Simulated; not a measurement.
# Charge state −1 of Mg_V in LiMgVO4 (Cmcm)

How does the lattice of LiMgVO4 (Cmcm) respond to Mg_V at charge −1, and which states lie at the filling edge? The model is a cell of 56 host atoms with 1 V taken out and 1 Mg put in.

Calculated with an electronic-structure code; plane-wave PAW DFT, PBEsol; relaxation and single points of a defect supercell at fixed charge in a uniform background.

**1. Starting point**

The cell holds 56 atoms: 8 Li, 9 Mg, 7 V and 32 O. Its edges and angles: a = 10.594 Å, b = 8.385 Å, c = 10.248 Å, α = 68.5°, β = 47.4°, γ = 64.1°. It derives from LiMgVO4 (space group Cmcm). Nearest the centre at fractional (0.698, 0.552, 0.448): Mg23 at 0.00 Å, O39 at 1.68 Å, O44 at 1.68 Å, O52 at 1.75 Å, O31 at 1.75 Å, Li7 at 2.64 Å, Li2 at 3.12 Å, Li3 at 3.12 Å. The cell carries charge −1.

The host's dielectric constants go in as inputs: (3.63, 3.69, 3.60) for the electrons alone, (12.15, 8.58, 7.38) with the ions, from a response run on this crystal (DFPT, PBEsol) at that run's own cell.

The cell's shortest repeat is 8.4 Å.

Spin is on, and the cell's moment is fixed at 2 μB.

**2. Relaxing the atoms, PBEsol**

Each atom starts 0.05 Å or so off its site in a random direction: a symmetric start keeps its symmetry, and would miss off-centre moves and Jahn–Teller distortions. Forces are taken at one point at (¼, ¼, ¼). The cell holds 1 electron more than the neutral one, with a uniform background that keeps it neutral on the whole. The moment is locked at 2 μB to get this spin state; other moments, where tried, are runs of their own.

qm1_M2.relax/input.yaml reads:

```yaml
crystal:
  lattice:
    - [0.0, 8.5717248, 6.22503206]
    - [5.61714234, 0.0, 6.22503206]
    - [5.61714234, 8.5717248, 0.0]
  atoms:
    - { symbol: Li, position: [0.4561773, 0.2938227, 0.2061773] }
    - { symbol: Li, position: [0.4561773, 0.2938227, 0.7061773] }
    - { symbol: Li, position: [0.9561773, 0.7938227, 0.2061773] }
    - { symbol: Li, position: [0.9561773, 0.7938227, 0.7061773] }
    - { symbol: Li, position: [0.0438227, 0.2061773, 0.2938227] }
    - { symbol: Li, position: [0.0438227, 0.2061773, 0.7938227] }
    - { symbol: Li, position: [0.5438227, 0.7061773, 0.2938227] }
    - { symbol: Li, position: [0.5438227, 0.7061773, 0.7938227] }
    - { symbol: Mg, position: [0.0, 0.5, 0.0] }
    - { symbol: Mg, position: [0.0, 0.5, 0.5] }
    - { symbol: Mg, position: [0.5, 0.0, 0.0] }
    - { symbol: Mg, position: [0.5, 0.0, 0.5] }
    - { symbol: Mg, position: [0.25, 0.75, 0.25] }
    - { symbol: Mg, position: [0.25, 0.75, 0.75] }
    - { symbol: Mg, position: [0.75, 0.25, 0.25] }
    - { symbol: Mg, position: [0.75, 0.25, 0.75] }
    - { symbol: V, position: [0.30234376, 0.44765624, 0.05234376] }
    - { symbol: V, position: [0.30234376, 0.44765624, 0.55234376] }
    - { symbol: V, position: [0.80234376, 0.94765624, 0.05234376] }
    - { symbol: V, position: [0.80234376, 0.94765624, 0.55234376] }
    - { symbol: V, position: [0.19765624, 0.05234376, 0.44765624] }
    - { symbol: V, position: [0.19765624, 0.05234376, 0.94765624] }
    - { symbol: V, position: [0.69765624, 0.55234376, 0.44765624] }
    - { symbol: V, position: [0.69765624, 0.55234376, 0.94765624] }
    - { symbol: O, position: [0.35567399, 0.61446977, 0.38553023] }
    - { symbol: O, position: [0.35567399, 0.61446977, 0.88553023] }
    - { symbol: O, position: [0.85567399, 0.11446977, 0.38553023] }
    - { symbol: O, position: [0.85567399, 0.11446977, 0.88553023] }
    - { symbol: O, position: [0.25754378, 0.99245622, 0.26235582] }
    - { symbol: O, position: [0.25754378, 0.99245622, 0.76235582] }
    - { symbol: O, position: [0.75754378, 0.49245622, 0.26235582] }
    - { symbol: O, position: [0.75754378, 0.49245622, 0.76235582] }
    - { symbol: O, position: [0.24245622, 0.50754378, 0.23764418] }
    - { symbol: O, position: [0.24245622, 0.50754378, 0.73764418] }
    - { symbol: O, position: [0.74245622, 0.00754378, 0.23764418] }
    - { symbol: O, position: [0.74245622, 0.00754378, 0.73764418] }
    - { symbol: O, position: [0.36446977, 0.10567399, 0.39432601] }
    - { symbol: O, position: [0.36446977, 0.10567399, 0.89432601] }
    - { symbol: O, position: [0.86446977, 0.60567399, 0.39432601] }
    - { symbol: O, position: [0.86446977, 0.60567399, 0.89432601] }
    - { symbol: O, position: [0.14432601, 0.88553023, 0.11446977] }
    - { symbol: O, position: [0.14432601, 0.88553023, 0.61446977] }
    - { symbol: O, position: [0.64432601, 0.38553023, 0.11446977] }
    - { symbol: O, position: [0.64432601, 0.38553023, 0.61446977] }
    - { symbol: O, position: [0.48764418, 0.26235582, 0.49245622] }
    - { symbol: O, position: [0.48764418, 0.26235582, 0.99245622] }
    - { symbol: O, position: [0.98764418, 0.76235582, 0.49245622] }
    - { symbol: O, position: [0.98764418, 0.76235582, 0.99245622] }
    - { symbol: O, position: [0.01235582, 0.23764418, 0.00754378] }
    - { symbol: O, position: [0.01235582, 0.23764418, 0.50754378] }
    - { symbol: O, position: [0.51235582, 0.73764418, 0.00754378] }
    - { symbol: O, position: [0.51235582, 0.73764418, 0.50754378] }
    - { symbol: O, position: [0.13553023, 0.39432601, 0.10567399] }
    - { symbol: O, position: [0.13553023, 0.39432601, 0.60567399] }
    - { symbol: O, position: [0.63553023, 0.89432601, 0.10567399] }
    - { symbol: O, position: [0.63553023, 0.89432601, 0.60567399] }
  supercell: [1, 1, 1]
  defects: [{ substitution: { at: 22, symbol: Mg } }]
total_charge: -1
basis:
  ecutwfc: 420
  xc_grid: 2
hamiltonian:
  xc: pbesol
kpoints:
  mp_grid: { grid: [1, 1, 1], shift: [0.25, 0.25, 0.25] }
magnetization:
  spin_polarized: true
  initial_magnetization: 2
  spin_locking: { lock_magnetization: hard }
scf:
  occupations: { method: fixed }
  max_iter: 60
output:
  forces: true
  charged_corrections: { epsilon: [3.63, 3.69, 3.6], static_epsilon: [12.15, 8.58, 7.38] }
relax:
  f_tol: 0.02
  max_steps: 80
  random_displacement: { amplitude: 0.05, seed: 8365 }
checkpoint:
  write: "../qm1_M2.relax.run"
  compress: false
  write_wavefunctions: true
  write_every: 100000
```

Command:

```console
> dft run input.yaml --threads 4 --pin off --max-ram 7536MiB --backend cpu --events-out ev --progress --plain --runs-dir out
```

Numbers of over 12 decimals in the logs are rounded to 6 here.

What it wrote:

```text
[... repeated set-up lines and file paths are left out, and long positions are rounded to six places ...]
Engine: dft, aarch64-unknown-linux-gnu
Pseudopotentials: kind: paw
Pseudopotential: Li, paw, valence charge 3, recommended cutoff 420 eV (normal), Li.paw
Pseudopotential: Mg, paw, valence charge 10, recommended cutoff 420 eV (normal), Mg.paw
Pseudopotential: V, paw, valence charge 13, recommended cutoff 420 eV (normal), V.paw
Pseudopotential: O, paw, valence charge 6, recommended cutoff 420 eV (normal), O.paw
Functional definition: PBEsol
  exchange = pbesol_x
  correlation = pbesol_c
Crystal: 56 atoms, lattice volume = 599.453 Å³
Basis set: ecut = 420 eV, 11639 PW (Γ), exchange–correlation on 144×120×144 points (8 copies of the dense FFT grid, shifted against one another)
Bands: 256, of which v1, the nominal top of the filled ones, is band 199 counted from 1 (198 counted from 0)
Symmetry: 1 space group operations
k-points: 1
Non-local potential: Li, projectors of the file, l = 0: 3, l = 1: 2, l = 2: 1
Non-local potential: Mg, projectors of the file, l = 0: 3, l = 1: 2, l = 2: 1
Non-local potential: V, projectors of the file, l = 0: 3, l = 1: 2, l = 2: 3, l = 3: 1
Non-local potential: O, projectors of the file, l = 0: 2, l = 1: 2, l = 2: 1
PAW form: soft (Blöchl's): semilocal exchange-correlation on the pseudo side does not see the compensation charge
PAW frozen core: Mg, regenerated for the run's functional, and the local potential with it (the file was generated under x = pbe(κ = 0.804, μ = 0.219515), c = pbe(β = 0.066725))
PAW frozen core: V, regenerated for the run's functional, and the local potential with it (the file was generated under x = pbe(κ = 0.804, μ = 0.219515), c = pbe(β = 0.066725))
PAW frozen core: O, regenerated for the run's functional, and the local potential with it (the file was generated under x = pbe(κ = 0.804, μ = 0.219515), c = pbe(β = 0.066725))
PAW one-centre angular grid: Li, 110 points (default); XC on 64 Gauss nodes
PAW one-centre angular grid: Mg, 110 points (default); XC on 64 Gauss nodes
PAW one-centre angular grid: V, 590 points (default); XC on 64 Gauss nodes
PAW one-centre angular grid: O, 110 points (default); XC on 64 Gauss nodes
Initial density: superposition of atomic densities (chi_scale 0.1, normalization cell, long waves kept (reshape's long-wave potential 0.05 eV rms))
Starting moments: Σ|m| = 2 μB on 56 of 56 sites
Initial wavefunctions: pseudopotential atomic-orbital guess
Functional: x = pbesol(κ = 0.804, μ = 0.123457), c = pbesol(β = 0.046)
SCF iter   1: F=—  HF=-57028.310734 eV  |F-HF|=—  |Δ(HF+E_count)|=         —  Δρ=4.81e-2 (↑3.95e-2 ↓4.81e-2)  dr2=4.32e1  dr2_m=1.34e0  M=2.000 μB ∫|m|=2.088 μB  β_m=0.30  ethr=3.10e-3  ⟨swp⟩=4.0  Hψ=1598  notcnv=0  defer=98
preconditioner: auto → Resta (q_TF=auto, 2.548 Å⁻¹)  ε∞=5.3  [insulator: Δε(μ)=0.200 eV  Ē_g=11.632 eV  n_scr=174 (ndim 8)  ℏωp=24.2 eV  f_vac=0.000  ε∞_Penn≈5.3]
spin=Collinear: Resta preconditioning applied to the charge; magnetization (m = ρ↑ − ρ↓) channel mixes plain (no charge-response kernel on spin).
SCF iter   2: F=—  HF=-57023.392984 eV  |F-HF|=—  |Δ(HF+E_count)|=    4.92e0  Δρ=2.95e-2 (↑2.52e-2 ↓2.95e-2)  dr2=1.30e1  dr2_m=5.48e-1  M=2.000 μB ∫|m|=2.109 μB  β_m=0.35  ethr=3.10e-3  ⟨swp⟩=3.0  Hψ=929  notcnv=0  defer=103
SCF iter   3: F=—  HF=-57021.932846 eV  |F-HF|=—  |Δ(HF+E_count)|=    1.46e0  Δρ=2.16e-2 (↑1.65e-2 ↓2.16e-2)  dr2=6.63e0  dr2_m=4.03e-1  M=2.000 μB ∫|m|=2.113 μB  β_m=0.50  ethr=3.10e-3  ⟨swp⟩=2.0  Hψ=611  notcnv=0  defer=107
SCF iter   4: F=—  HF=-57021.280351 eV  |F-HF|=—  |Δ(HF+E_count)|=   6.52e-1  Δρ=2.04e-2 (↑5.81e-3 ↓2.04e-2)  dr2=4.55e0  dr2_m=4.20e-1  M=2.000 μB ∫|m|=2.203 μB  β_m=0.43  ethr=1.67e-3  ⟨swp⟩=2.0  Hψ=886  notcnv=0  defer=106
SCF iter   5: F=—  HF=-57021.074478 eV  |F-HF|=—  |Δ(HF+E_count)|=   2.06e-1  Δρ=6.79e-3 (↑3.51e-3 ↓6.79e-3)  dr2=6.64e-1  dr2_m=3.95e-2  M=2.000 μB ∫|m|=2.171 μB  β_m=0.47  ethr=1.14e-3  ⟨swp⟩=2.0  Hψ=584  notcnv=0  defer=110
SCF iter   6: F=—  HF=-57021.063990 eV  |F-HF|=—  |Δ(HF+E_count)|=   1.05e-2  Δρ=3.94e-3 (↑2.05e-3 ↓3.94e-3)  dr2=2.25e-1  dr2_m=1.13e-2  M=2.000 μB ∫|m|=2.178 μB  β_m=0.44  ethr=1.67e-4  ⟨swp⟩=2.0  Hψ=678  notcnv=0  defer=106
SCF iter   7: F=—  HF=-57021.058105 eV  |F-HF|=—  |Δ(HF+E_count)|=   5.89e-3  Δρ=2.13e-3 (↑9.33e-4 ↓2.13e-3)  dr2=5.47e-2  dr2_m=4.62e-3  M=2.000 μB ∫|m|=2.185 μB  β_m=0.47  ethr=5.65e-5  ⟨swp⟩=2.0  Hψ=676  notcnv=0  defer=110
SCF iter   8: F=—  HF=-57021.061416 eV  |F-HF|=—  |Δ(HF+E_count)|=   3.31e-3  Δρ=7.80e-4 (↑5.71e-4 ↓7.80e-4)  dr2=9.54e-3  dr2_m=2.81e-4  M=2.000 μB ∫|m|=2.184 μB  β_m=0.50  ethr=1.37e-5  ⟨swp⟩=2.0  Hψ=614  notcnv=0  defer=110
SCF iter   9: F=—  HF=-57021.064758 eV  |F-HF|=—  |Δ(HF+E_count)|=   3.34e-3  Δρ=6.68e-4 (↑3.55e-4 ↓6.68e-4)  dr2=5.64e-3  dr2_m=4.73e-4  M=2.000 μB ∫|m|=2.184 μB  β_m=0.48  ethr=2.40e-6  ⟨swp⟩=2.0  Hψ=664  notcnv=0  defer=110
SCF iter  10: F=—  HF=-57021.064876 eV  |F-HF|=—  |Δ(HF+E_count)|=   1.18e-4  Δρ=3.16e-4 (↑1.92e-4 ↓3.16e-4)  dr2=1.31e-3  dr2_m=1.10e-4  M=2.000 μB ∫|m|=2.183 μB  β_m=0.46  ethr=1.42e-6  ⟨swp⟩=2.0  Hψ=590  notcnv=0  defer=110
SCF iter  11: F=—  HF=-57021.064948 eV  |F-HF|=—  |Δ(HF+E_count)|=   7.18e-5  Δρ=1.69e-4 (↑9.72e-5 ↓1.69e-4)  dr2=3.58e-4  dr2_m=3.43e-5  M=2.000 μB ∫|m|=2.182 μB  β_m=0.43  ethr=3.29e-7  ⟨swp⟩=2.0  Hψ=710  notcnv=0  defer=110
SCF iter  12: F=—  HF=-57021.064939 eV  |F-HF|=—  |Δ(HF+E_count)|=   9.00e-6  Δρ=8.71e-5 (↑5.31e-5 ↓8.71e-5)  dr2=9.67e-5  dr2_m=1.24e-5  M=2.000 μB ∫|m|=2.182 μB  β_m=0.54  ethr=9.01e-8  ⟨swp⟩=2.0  Hψ=603  notcnv=0  defer=110
SCF iter  13: F=—  HF=-57021.064950 eV  |F-HF|=—  |Δ(HF+E_count)|=   1.10e-5  Δρ=6.39e-5 (↑1.90e-5 ↓6.39e-5)  dr2=4.89e-5  dr2_m=5.29e-6  M=2.000 μB ∫|m|=2.182 μB  β_m=0.55  ethr=2.43e-8  ⟨swp⟩=2.0  Hψ=609  notcnv=0  defer=110
SCF iter  14: F=—  HF=-57021.064951 eV  |F-HF|=—  |Δ(HF+E_count)|=   9.13e-7  Δρ=3.08e-5 (↑1.18e-5 ↓3.08e-5)  dr2=9.89e-6  dr2_m=1.19e-6  M=2.000 μB ∫|m|=2.181 μB  β_m=0.60  ethr=2.51e-9  ⟨swp⟩=2.0  Hψ=1418  notcnv=0
SCF iter  15: F=-57021.064948 eV  HF=-57021.064951 eV  |F-HF|=2.47e-6  |Δ(HF+E_count)|=   1.58e-7  Δρ=1.36e-5 (↑1.00e-5 ↓1.36e-5)  dr2=3.25e-6  dr2_m=1.50e-7  M=2.000 μB ∫|m|=2.181 μB  ethr=2.48e-9  ⟨swp⟩=3.0  Hψ=1115  notcnv=0
SCF 1 converged in 15 iterations: F = -57021.064948 eV  dr2 = 3.25e-6
  greatest PAW one-centre occupation: 1.001 electrons in one spin orbital (limit 2), on the Mg atom at site 22 (counted from 0), in its partial waves of l = 1
relax step   1: F+E_penalty+E_count = -57021.06494849 eV  Δ(F+E_penalty+E_count) = +0.000e0 eV  max|allowed force component| = 4.568e0 eV/Å  Δτ_max = 0.0000 Å  (15 SCF iters, dr2 threshold 1.00e-5 eV, accepted)
[... the SCF cycles and remarks between the steps are left out from here to the last step ...]
relax step   2: F+E_penalty+E_count = -57022.94220938 eV  Δ(F+E_penalty+E_count) = -1.877e0 eV  max|allowed force component| = 2.620e0 eV/Å  Δτ_max = 0.0750 Å  (9 SCF iters, dr2 threshold 1.00e-4 eV, accepted)
relax step   3: F+E_penalty+E_count = -57024.00639019 eV  Δ(F+E_penalty+E_count) = -1.064e0 eV  max|allowed force component| = 4.629e-1 eV/Å  Δτ_max = 0.1452 Å  (9 SCF iters, dr2 threshold 1.00e-4 eV, accepted)
relax step   4: F+E_penalty+E_count = -57023.94206727 eV  Δ(F+E_penalty+E_count) = +6.432e-2 eV  max|allowed force component| = 5.014e-1 eV/Å  Δτ_max = 0.0905 Å  (9 SCF iters, dr2 threshold 1.34e-5 eV, rejected (line search))
relax step   5: F+E_penalty+E_count = -57024.05387470 eV  Δ(F+E_penalty+E_count) = -4.748e-2 eV  max|allowed force component| = 1.098e-1 eV/Å  Δτ_max = 0.0453 Å  (12 SCF iters, accepted)
relax step   6: F+E_penalty+E_count = -57024.05606258 eV  Δ(F+E_penalty+E_count) = -2.188e-3 eV  max|allowed force component| = 4.645e-2 eV/Å  Δτ_max = 0.0153 Å  (8 SCF iters, dr2 threshold 7.54e-7 eV, accepted)
SCF iter   1: F=—  HF=-57024.055588 eV  |F-HF|=—  |Δ(HF+E_count)|=         —  Δρ=2.43e-4 (↑1.52e-4 ↓2.43e-4)  dr2=6.19e-4  dr2_m=4.40e-5  M=2.000 μB ∫|m|=2.176 μB  β_m=0.30  ethr=3.15e-6  ⟨swp⟩=4.0  Hψ=856  notcnv=0  defer=110
SCF iter   2: F=—  HF=-57024.055578 eV  |F-HF|=—  |Δ(HF+E_count)|=   9.39e-6  Δρ=1.44e-4 (↑1.04e-4 ↓1.44e-4)  dr2=1.79e-4  dr2_m=1.25e-5  M=2.000 μB ∫|m|=2.176 μB  β_m=0.38  ethr=1.56e-7  ⟨swp⟩=2.0  Hψ=544  notcnv=0  defer=93
SCF iter   3: F=—  HF=-57024.055575 eV  |F-HF|=—  |Δ(HF+E_count)|=   3.16e-6  Δρ=9.64e-5 (↑6.70e-5 ↓9.64e-5)  dr2=8.74e-5  dr2_m=6.59e-6  M=2.000 μB ∫|m|=2.176 μB  β_m=0.58  ethr=4.50e-8  ⟨swp⟩=2.0  Hψ=691  notcnv=0  defer=93
SCF iter   4: F=—  HF=-57024.056347 eV  |F-HF|=—  |Δ(HF+E_count)|=   7.72e-4  Δρ=3.90e-5 (↑2.81e-5 ↓3.90e-5)  dr2=2.55e-5  dr2_m=7.90e-7  M=2.000 μB ∫|m|=2.176 μB  β_m=0.50  ethr=2.19e-8  ⟨swp⟩=2.0  Hψ=792  notcnv=0  defer=93
SCF iter   5: F=—  HF=-57024.056344 eV  |F-HF|=—  |Δ(HF+E_count)|=   3.43e-6  Δρ=9.48e-6 (↑7.78e-6 ↓9.48e-6)  dr2=1.42e-6  dr2_m=3.86e-8  M=2.000 μB ∫|m|=2.176 μB  β_m=0.67  ethr=6.40e-9  ⟨swp⟩=2.0  Hψ=650  notcnv=0  defer=93
SCF iter   6: F=—  HF=-57024.056344 eV  |F-HF|=—  |Δ(HF+E_count)|=   4.12e-7  Δρ=1.02e-5 (↑8.32e-6 ↓1.02e-5)  dr2=2.12e-6  dr2_m=4.05e-8  M=2.000 μB ∫|m|=2.176 μB  β_m=0.67  ethr=3.56e-10  ⟨swp⟩=2.0  Hψ=787  notcnv=0  defer=93
SCF iter   7: F=—  HF=-57024.056344 eV  |F-HF|=—  |Δ(HF+E_count)|=   1.76e-7  Δρ=2.11e-6 (↑1.94e-6 ↓2.11e-6)  dr2=1.12e-7  dr2_m=1.23e-9  M=2.000 μB ∫|m|=2.176 μB  β_m=0.67  ethr=3.56e-10  ⟨swp⟩=2.0  Hψ=688  notcnv=0  defer=93
SCF iter   8: F=-57024.056344 eV  HF=-57024.056344 eV  |F-HF|=2.05e-8  |Δ(HF+E_count)|=   7.10e-9  Δρ=1.26e-6 (↑1.13e-6 ↓1.26e-6)  dr2=3.76e-8  dr2_m=3.22e-10  M=2.000 μB ∫|m|=2.176 μB  ethr=2.51e-11  ⟨swp⟩=3.0  Hψ=1250  notcnv=0
SCF 7 converged in 8 iterations: F = -57024.056344 eV  dr2 = 3.76e-8
relax step   7: F+E_penalty+E_count = -57024.05634399 eV  Δ(F+E_penalty+E_count) = -2.814e-4 eV  max|allowed force component| = 1.145e-2 eV/Å  Δτ_max = 0.0057 Å  (8 SCF iters, accepted)
NSCF: frozen V_eff on 1 k-points
the band table was solved once a step of the walk had ended and its energy, with any forces and stress, was formed, with the checks that follow a solve (2125 applications of the Hamiltonian). They found nothing against the state; [...]
SCF converged after 8 iterations
Stability checked in part: among states of this total moment the steps that led to this state did not find it unstable. No probe was made; neither looks for a lower state of another moment (fixed_total_moment; see scf.lower_state_search)
Magnetization: 2.0000 μB (200.0000 up, 198.0000 down)
Absolute magnetization: 2.1801 μB (∫|ρ↑−ρ↓|, with the PAW one-centre terms)
Spin contamination: 0.0067 ħ² per cell (⟨S²⟩ above its minimum at these occupations)
Per-site moments (μB) at R_I (Å): [(0.000205033, 0.783258), (-0.00142444, 0.761869), (-0.00146261, 0.762016), [... 53 left out ...]
Free energy (F): -57024.056344 eV
Harris-Foulkes:  -57024.056344 eV  (|F-HF|=2.05e-8)
Internal energy: -57024.056344 eV  (E = F + TS)
E sigma→0 (E₀):  -57024.056344 eV
Fermi energy:    5.600212 (↑ 5.424252, ↓ 5.600212) eV
--- Per-component energies (eV) ---
  E_band       = -5910.815798
  E_kinetic    = 8846.261624
  E_local      = -36382.364381  (includes V_loc(G=0)·N_el)
  E_nonlocal   = 1803.911344
  E_hartree    = 13630.022932
  E_xc         = -3599.548808
  E_vxc        = -4614.861649  (∫ρ·V_xc dr)
  E_paw        = -15147.998657  (= ΣΔE_a)
  E_vpaw       = -2823.888707  (= ΣTr[D̂ρ^β])
  E_aug_tail   = 0.080628  (compensation charges beyond the density's cutoff)
  E_ewald      = -26177.127753
  E_core_change = 2.706727  (= ΣΔE_core)
  E_smearing   = -0.000000  (= −TS)
  E_closure    = 0.000000  (closes the sum)
  E_deformation_potential = -15.464987  (in the stress; not in F)
  Σ components = -57024.056344   (vs F -57024.056344, Δ=0.00e0)
--- Forces (eV/Å), atoms counted from 1 ---
  atom   1  Li    -0.00114886    -0.00236606     0.00002656
  atom   2  Li     0.00208348    -0.00017415     0.00468120
  atom   3  Li     0.00012336    -0.00002124    -0.00549024
  [... 1 atom left out ...]
  atom   5  Li     0.00088165    -0.00210085     0.00056307
  [... 1 atom left out ...]
  atom   7  Li    -0.00099535    -0.00036547     0.00021709
  atom   8  Li     0.00143006    -0.00022148    -0.00039195
  [... 14 atoms left out ...]
  atom  23  Mg    -0.00225713    -0.00879586    -0.00036636
  [... 7 atoms left out ...]
  atom  31  O      0.00272340     0.00273765     0.00033252
  [... 7 atoms left out ...]
  atom  39  O     -0.00055547     0.00223668     0.00614052
  [... 4 atoms left out ...]
  atom  44  O      0.00037404     0.00225923    -0.00718192
  [... 7 atoms left out ...]
  atom  52  O     -0.00334606     0.00234910     0.00091611
  [... 4 atoms left out ...]
  max |Σ_I F_I| component: 2.25e-5 eV/Å
--- Charged-cell corrections in eV (Makov–Payne, q = -1.000 e, ε = [12.150, 8.580, 7.380]) ---
  F (periodic)     = -57024.056344  (uncorrected; the corrections below are reported, never added to it)
  E_corr1          = +0.266744  (monopole, q²α_M/2ε̄L, of the cell on which ε is isotropic)
  F Makov-Payne    = -57023.789600  (F + E_corr1; no measured alignment; for a localised charge, not one spread in a band: unchecked)
  no potential alignment in this run, which stands beside a crystal: run the host's input off dft write-host-input, and read the two finished runs by dft place-levels (neither reads a slab, a wire or a sheet, whose cell leaves a vacuum)
--- Band table (eV) ---
  k-point 0 ↑: bands = ["-67.0136", "-67.0107", "-66.8498", "-66.8476", [... 248 left out ...] "15.5860", "15.8844", "15.9742", "16.1544"]
  k-point 0 ↓: bands = ["-67.0137", "-67.0107", "-66.8514", "-66.8491", [... 248 left out ...] "15.5969", "15.8989", "15.9934", "16.1729"]
--- Relaxed structure (7 steps of the walk, 6 accepted, 0 SCFs on fresh bases) ---
  F+E_penalty+E_count = -57024.05634399 eV   max|allowed force component| = 1.145e-2 eV/Å
  atoms:
    - { symbol: Li, position: [0.456372, 0.293131, 0.206818] }
    - { symbol: Li, position: [0.448653, 0.290989, 0.708218] }
    - { symbol: Li, position: [0.958535, 0.801840, 0.198211] }
    [... 1 atom left out ...]
    - { symbol: Li, position: [0.036269, 0.213180, 0.297125] }
    [... 1 atom left out ...]
    - { symbol: Li, position: [0.549577, 0.699697, 0.300852] }
    - { symbol: Li, position: [0.545856, 0.703518, 0.787428] }
    [... 14 atoms left out ...]
    - { symbol: Mg, position: [0.696275, 0.553664, 0.446463] }
    [... 7 atoms left out ...]
    - { symbol: O, position: [0.758244, 0.491528, 0.245269] }
    [... 7 atoms left out ...]
    - { symbol: O, position: [0.888069, 0.619205, 0.381192] }
    [... 4 atoms left out ...]
    - { symbol: O, position: [0.631115, 0.361649, 0.638164] }
    [... 7 atoms left out ...]
    - { symbol: O, position: [0.494662, 0.754963, 0.509229] }
    [... 4 atoms left out ...]
```

Run time: 2.1 min. Hardware: 4 threads of Arm Neoverse V1, shared host; peak memory 2 GiB; 8.1 min of CPU time.

Step by step:

```csv
step,energy less that of the first step (eV),largest force component (eV/Å)
1,0.0000,4.5676
2,-1.8773,2.6200
3,-2.9414,0.4629
4,-2.8771,0.5014
5,-2.9889,0.1098
6,-2.9911,0.0465
7,-2.9914,0.0114
```

Relaxation step 4 was tried and not accepted.

The atoms that moved most (Å, from the sites as typed, ahead of the random displacement, the mean shift of all atoms taken out):

```csv
atom,dx,dy,dz,length
O39,0.000,0.096,0.234,0.253
O44,-0.003,0.096,-0.228,0.248
O31,-0.103,-0.134,0.001,0.170
O52,0.105,-0.131,0.000,0.168
Li7,0.001,0.116,-0.002,0.116
Mg15,0.068,-0.021,0.045,0.084
Mg9,0.068,-0.021,-0.044,0.083
Mg14,-0.067,-0.020,0.043,0.082
```

The largest force component ends at 0.0114 eV/Å, within the tolerance of 0.02 eV/Å. The energy fell by 2.99 eV, counted from the randomly displaced start.

Neighbours of Mg23 at the end:

```csv
atom,distance (Å)
O31,1.901
O52,1.902
O44,1.934
O39,1.935
Li7,2.506
Li2,3.179
Li3,3.180
Li5,3.200
Li8,3.204
```

[end of part 1 of 2]

[Logs are printed without paths, hosts, clocks, repeated set-up lines and the standing remarks that a program may print on its own settings, such as how far it seeks lower states.]

[Hosts, paths, dates, database ids (printed as entryN), source tags and the programs' standing remarks are cut or masked in the printed files.]

[A defect's name tells the site on which it was built; relaxed atoms can leave that site.]

[For some hosts the program warned that the k-mesh of the response run may be too coarse for force constants and the static dielectric constant; such warnings are not shown here.]
